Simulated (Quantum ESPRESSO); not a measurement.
# Magnetic state of BaCoS2 from several starts

A self-consistent run ends on one state, which hangs on the start. Several orders of BaCoS2 are started in Quantum ESPRESSO and their energies compared.

Main program and level: Quantum ESPRESSO 7.5; PBEsol; plane waves with GBRV 1.5 PBEsol potentials, no spin-orbit coupling.

### 1. Set-up

It takes space group Cmme (No. 67, orthorhombic). The conventional cell has a = 6.441 Å, b = 6.493 Å, c = 8.941 Å, α = 90.00°, β = 90.00°, γ = 90.00°. Nearest to Ba lie 9 S at 3.12 to 3.54 Å and 1 Co at 3.53 Å. Co has 5 S at 2.29 to 2.43 Å nearest. Nearest to S lie 1 Co at 2.29 Å and 5 Ba at 3.12 to 3.27 Å. Nearest to S lie 4 Co at 2.43 Å and 4 Ba at 3.54 Å. Farther neighbours and most contacts between anions are not listed.

The cell comes from the Crystallography Open Database.

### 2. Run 1, typed as ferro ++

The signs are those of the starting moments on the seeded atoms, the atoms that are given a moment.

File pw.in:

```
&CONTROL
  calculation = 'scf'
  prefix = 'pwscf'
  outdir = './tmp'
  pseudo_dir = './pseudo'
  disk_io = 'nowf'
/
&SYSTEM
  ibrav = 0
  nat = 8
  ntyp = 3
  ecutwfc = 40
  ecutrho = 280
  nbnd = 54
  occupations = 'smearing'
  smearing = 'fd'
  degauss = 0.00367493
  nspin = 2
  starting_magnetization(1) = 0
  starting_magnetization(2) = 0.1765
  starting_magnetization(3) = 0
/
&ELECTRONS
  conv_thr = 1.6d-08
  electron_maxstep = 150
  mixing_beta = 0.3
/
ATOMIC_SPECIES
Ba    137.3270 ba_pbesol_v1.uspp.F.UPF
Co     58.9332 co_pbesol_v1.2.uspp.F.UPF
S      32.0600 s_pbesol_v1.4.uspp.F.UPF
CELL_PARAMETERS angstrom
   3.2206500000   -3.2463000000    0.0000000000
   3.2206500000    3.2463000000    0.0000000000
   0.0000000000    0.0000000000    8.9406000000
ATOMIC_POSITIONS crystal
Ba      0.7500000000    0.2500000000    0.1981000000
Ba      0.2500000000    0.7500000000    0.8019000000
Co      0.7500000000    0.2500000000    0.5932000000
Co      0.2500000000    0.7500000000    0.4068000000
S       0.7500000000    0.2500000000    0.8496000000
S       0.2500000000    0.7500000000    0.1504000000
S       0.7500000000    0.7500000000    0.5000000000
S       0.2500000000    0.2500000000    0.5000000000
K_POINTS automatic
4 4 2 0 0 0
```

Started as:

```console
$ OMP_NUM_THREADS=1 mpirun -n 4 pw.x -nk 4 -in pw.in > pw.out
```

Log:

```text
Program PWSCF v.7.5 starts

     Message from routine setup:
     using ibrav=0 with symmetry is DISCOURAGED, use correct ibrav instead

     K-points division:     npool     =       4
     Subspace diagonalization in iterative solution of the eigenvalue problem:

     G-vector sticks info
     --------------------
     sticks:   dense  smooth     PW     G-vecs:    dense   smooth      PW
     Sum        1657     949    281                99833    43153    6917

     Using Slab Decomposition

     bravais-lattice index     =            0
     lattice parameter (alat)  =       8.6415  a.u.
     unit-cell volume          =    1261.6109 (a.u.)^3
     number of atoms/cell      =            8
     number of atomic types    =            3
     number of electrons       =        78.00
     number of Kohn-Sham states=           54
     kinetic-energy cutoff     =      40.0000  Ry
     charge density cutoff     =     280.0000  Ry
     scf convergence threshold =      1.6E-08
     mixing beta               =       0.3000
     number of iterations used =            8  plain     mixing
     Exchange-correlation= SLA  PW   PSX  PSC
                           (   1   4  10   8   0   0   0)

     celldm(1)=   8.641453  celldm(2)=   0.000000  celldm(3)=   0.000000
     celldm(4)=   0.000000  celldm(5)=   0.000000  celldm(6)=   0.000000

     crystal axes: (cart. coord. in units of alat)
               a(1) = (   0.704297  -0.709906   0.000000 )
               a(2) = (   0.704297   0.709906   0.000000 )
               a(3) = (   0.000000   0.000000   1.955144 )

     reciprocal axes: (cart. coord. in units 2 pi/alat)
               b(1) = (  0.709928 -0.704319  0.000000 )
               b(2) = (  0.709928  0.704319 -0.000000 )
               b(3) = ( -0.000000  0.000000  0.511471 )

     PseudoPot. # 1 for Ba read from file:
     ba_pbesol_v1.uspp.F.UPF
     Pseudo is Ultrasoft + core correction, Zval = 10.0
     Generated by new atomic code, or converted to UPF format
     Using radial grid of  907 points,  7 beta functions with:
                l(1) =   0
                l(2) =   0
                l(3) =   1
                l(4) =   1
                l(5) =   2
                l(6) =   2
                l(7) =   3
     Q(r) pseudized with  6 coefficients,  rinner =    1.700   1.700   1.700
                                                       1.700   1.700   1.700
                                                       1.700

     PseudoPot. # 2 for Co read from file:
     co_pbesol_v1.2.uspp.F.UPF
     Pseudo is Ultrasoft + core correction, Zval = 17.0
     Generated by new atomic code, or converted to UPF format
     Using radial grid of  863 points,  6 beta functions with:
                l(1) =   0
                l(2) =   0
                l(3) =   1
                l(4) =   1
                l(5) =   2
                l(6) =   2
     Q(r) pseudized with  8 coefficients,  rinner =    1.200   1.200   1.200
                                                       1.200   1.200

     PseudoPot. # 3 for S  read from file:
     s_pbesol_v1.4.uspp.F.UPF
     Pseudo is Ultrasoft + core correction, Zval =  6.0
     Generated by new atomic code, or converted to UPF format
     Using radial grid of  907 points,  6 beta functions with:
                l(1) =   0
                l(2) =   0
                l(3) =   1
                l(4) =   1
                l(5) =   2
                l(6) =   2
     Q(r) pseudized with  8 coefficients,  rinner =    1.300   1.300   1.300
                                                       1.300   1.300

     atomic species   valence    mass     pseudopotential
     Ba               10.00   137.32700     Ba( 1.00)
     Co               17.00    58.93320     Co( 1.00)
     S                 6.00    32.06000     S ( 1.00)

     Starting magnetic structure
     atomic species   magnetization
     Ba              0.000
     Co              0.176
     S               0.000

      8 Sym. Ops., with inversion, found ( 4 have fractional translation)

   Cartesian axes

     site n.     atom                  positions (alat units)
         1        Ba     tau(   1) = (   0.7042966  -0.3549529   0.3873140  )
         2        Ba     tau(   2) = (   0.7042966   0.3549529   1.5678300  )
         3        Co     tau(   3) = (   0.7042966  -0.3549529   1.1597914  )
         4        Co     tau(   4) = (   0.7042966   0.3549529   0.7953526  )
         5        S      tau(   5) = (   0.7042966  -0.3549529   1.6610903  )
         6        S      tau(   6) = (   0.7042966   0.3549529   0.2940537  )
         7        S      tau(   7) = (   1.0564449   0.0000000   0.9775720  )
         8        S      tau(   8) = (   0.3521483   0.0000000   0.9775720  )

     number of k points=    14  Fermi-Dirac smearing, width (Ry)=  0.0037
                       cart. coord. in units 2pi/alat
        k(    1) = (   0.0000000   0.0000000   0.0000000), wk =   0.0312500
        k(    2) = (   0.0000000   0.0000000  -0.2557356), wk =   0.0312500
        k(    3) = (   0.1774820   0.1760797   0.0000000), wk =   0.1250000
        k(    4) = (   0.1774820   0.1760797  -0.2557356), wk =   0.1250000
        k(    5) = (  -0.3549641  -0.3521594   0.0000000), wk =   0.0625000
        [... 9 further k-points ...]

     Dense  grid:    99833 G-vectors     FFT dimensions: (  48,  48,  90)

     Smooth grid:    43153 G-vectors     FFT dimensions: (  36,  36,  72)

     Check: negative core charge=   -0.000011
     Generating pointlists ...
     new r_m :   0.2811 (alat units)  2.4288 (a.u.) for type    1
     new r_m :   0.2068 (alat units)  1.7869 (a.u.) for type    2
     new r_m :   0.2068 (alat units)  1.7869 (a.u.) for type    3

     Initial potential from superposition of free atoms

     starting charge      75.9722, renormalised to      78.0000

     negative rho (up, down):  9.953E-02 9.954E-02
     Starting wfcs are   68 randomized atomic wfcs

     Self-consistent Calculation

     iteration #  1     ecut=    40.00 Ry     beta= 0.30
     Davidson diagonalization with overlap
     ethr =  1.00E-02,  avg # of iterations =  4.0

     negative rho (up, down):  9.554E-02 9.535E-02

     total energy              =    -831.14580078 Ry
     estimated scf accuracy    <       7.44812404 Ry

     total magnetization       =     6.16 Bohr mag/cell
     absolute magnetization    =     6.72 Bohr mag/cell

     iteration #  2     ecut=    40.00 Ry     beta= 0.30
     Davidson diagonalization with overlap
     ethr =  9.55E-03,  avg # of iterations =  2.9

     negative rho (up, down):  9.467E-02 9.452E-02

     total energy              =    -832.13986191 Ry
     estimated scf accuracy    <      16.33042657 Ry

     total magnetization       =     0.87 Bohr mag/cell
     absolute magnetization    =     0.98 Bohr mag/cell

     iteration #  3     ecut=    40.00 Ry     beta= 0.30
     Davidson diagonalization with overlap
     ethr =  9.55E-03,  avg # of iterations =  2.0

     negative rho (up, down):  9.341E-02 9.321E-02

     total energy              =    -833.53109981 Ry
     estimated scf accuracy    <       0.47511089 Ry

     total magnetization       =     4.26 Bohr mag/cell
     absolute magnetization    =     4.44 Bohr mag/cell

     [... further iterations left out ...]

     iteration # 13     ecut=    40.00 Ry     beta= 0.30
     Davidson diagonalization with overlap
     ethr =  5.77E-09,  avg # of iterations =  2.2

     negative rho (up, down):  8.892E-02 8.916E-02

     total energy              =    -833.59387472 Ry
     estimated scf accuracy    <       0.00000051 Ry

     total magnetization       =     4.17 Bohr mag/cell
     absolute magnetization    =     4.24 Bohr mag/cell

     iteration # 14     ecut=    40.00 Ry     beta= 0.30
     Davidson diagonalization with overlap
     ethr =  6.53E-10,  avg # of iterations =  3.9

     negative rho (up, down):  8.892E-02 8.916E-02

     total energy              =    -833.59387485 Ry
     estimated scf accuracy    <       0.00000006 Ry

     total magnetization       =     4.17 Bohr mag/cell
     absolute magnetization    =     4.24 Bohr mag/cell

     iteration # 15     ecut=    40.00 Ry     beta= 0.30
     Davidson diagonalization with overlap
     ethr =  7.58E-11,  avg # of iterations =  4.0

     negative rho (up, down):  8.892E-02 8.916E-02

     total energy              =    -833.59387492 Ry
     estimated scf accuracy    <       0.00000005 Ry

     total magnetization       =     4.17 Bohr mag/cell
     absolute magnetization    =     4.24 Bohr mag/cell

     iteration # 16     ecut=    40.00 Ry     beta= 0.30
     Davidson diagonalization with overlap
     ethr =  6.46E-11,  avg # of iterations =  1.1

     negative rho (up, down):  8.892E-02 8.916E-02

     Magnetic moment per site  (integrated on atomic sphere of radius R)
     atom   1 (R=0.281)  charge=  7.3905  magn=  0.0065
     atom   2 (R=0.281)  charge=  7.3905  magn=  0.0065
     atom   3 (R=0.207)  charge= 15.0462  magn=  1.6938
     atom   4 (R=0.207)  charge= 15.0462  magn=  1.6938
     atom   5 (R=0.207)  charge=  3.7583  magn=  0.1050
     atom   6 (R=0.207)  charge=  3.7583  magn=  0.1050
     atom   7 (R=0.207)  charge=  3.7211  magn=  0.0756
     atom   8 (R=0.207)  charge=  3.7211  magn=  0.0756

     End of self-consistent calculation

     [... lines left out ...]
     the Fermi energy is     8.5030 ev

!    total energy              =    -833.59387492 Ry
     estimated scf accuracy    <       0.00000001 Ry
     smearing contrib. (-TS)   =      -0.00365297 Ry
     internal energy E=F+TS    =    -833.59022196 Ry

     The total energy is F=E-TS. E is the sum of the following terms:
     one-electron contribution =    -691.83332727 Ry
     hartree contribution      =     377.16697854 Ry
     xc contribution           =    -153.33336879 Ry
     ewald contribution        =    -365.59050443 Ry

     total magnetization       =     4.17 Bohr mag/cell
     absolute magnetization    =     4.24 Bohr mag/cell

     convergence has been achieved in  16 iterations

=------------------------------------------------------------------------------=
   JOB DONE.
=------------------------------------------------------------------------------=
```

Elapsed: 56 s, on 4 MPI ranks of AMD EPYC 9R14 (Zen 4), shared host; peak memory 1.2 GiB; 3.7 min of CPU time.

Spin moment in the atom's sphere by atom:

```tsv
atom	spin moment in the atom's sphere (μB)
Ba1	0.01
Ba2	0.01
Co3	1.69
Co4	1.69
S5	0.10
S6	0.10
S7	0.08
S8	0.08
```

This step gave:

| Property | Result |
| --- | --- |
| smearing term TS | 0.04970 eV |
| magnetization | 4.174 μB |
| absolute magnetization | 4.236 μB |
| final state | ferromagnetic |

(Continued in part 2 of 2.)

[Logs and program files are shortened in this print: banners, set-up blocks, solver, clock and traceback lines can be left out without a mark of their own.]

[Logs are printed without paths, hosts, clocks, repeated set-up lines and the standing remarks that a program may print on its own settings, such as how far it seeks lower states.]

[Hosts, paths, dates, database ids (printed as entryN), source tags and the programs' standing remarks are cut or masked in the printed files.]

[Where a cell is said to come from a database of computed structures, the database is the Materials Project.]
